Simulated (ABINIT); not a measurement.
# MgTe (P6_3mc): least direct gap against volume

The cell of MgTe (P6_3mc) is scaled evenly and the response computed anew at each volume, on one mesh. The atoms keep their fractional positions.

Cell: a, b, c = 4.520, 4.520, 7.330 Å (primitive vectors), 4 atoms.

Method: ABINIT 10.8.3, PBE, independent particles, k-mesh 9×9×5, Lorentzian half width 0.04 eV.

Launch of the response step: `optic optic.abi`. The series took 78.3 min in all, its band step included, on 4 threads of AMD EPYC (Zen 3) (shared host).

| V/V₀ | V (Å³, primitive cell) | least direct gap (eV) |
| --- | --- | --- |
| 0.94 | 121.91 | ? |
| 0.97 | 125.80 | 2.689 |
| 1.00 | 129.69 | 2.546 |
| 1.03 | 133.58 | 2.411 |
| 1.06 | 137.47 | 2.283 |

For small changes the quantity should be close to linear in ln V.

Working, on the rows shown:

| x = ln(V/V₀) | y = least direct gap |
| --- | --- |
| -0.0304592 | 2.689 |
| 0 | 2.546 |
| 0.0295588 | 2.411 |
| 0.0582689 | 2.283 |

Means: x̄ = 0.014342, ȳ = 2.4822. Σ(x − x̄)(y − ȳ) = -0.02001, Σ(x − x̄)² = 0.004374. Slope = -0.02001 / 0.004374 = -4.576; intercept = ȳ − slope · x̄ = 2.5479. The line misses the rows shown by at most 0.0019 eV.

Predict the last column of the withheld row from the fit.

At x = -0.061875 the line gives y = 2.831 eV. The run gave 2.840 eV, so the extrapolation is off by 0.009 eV, 1.6 % of the range in the table.

Between the rows on either side of x = 0 the slope is (2.411 − 2.689) / (0.029559 − (-0.030459)) = -4.632. That is a volume deformation potential of -4.6 eV: the least direct gap on this mesh widens by 46 meV for each per cent of compression. PBE gaps are as a rule too small. Spin-orbit coupling is left out.
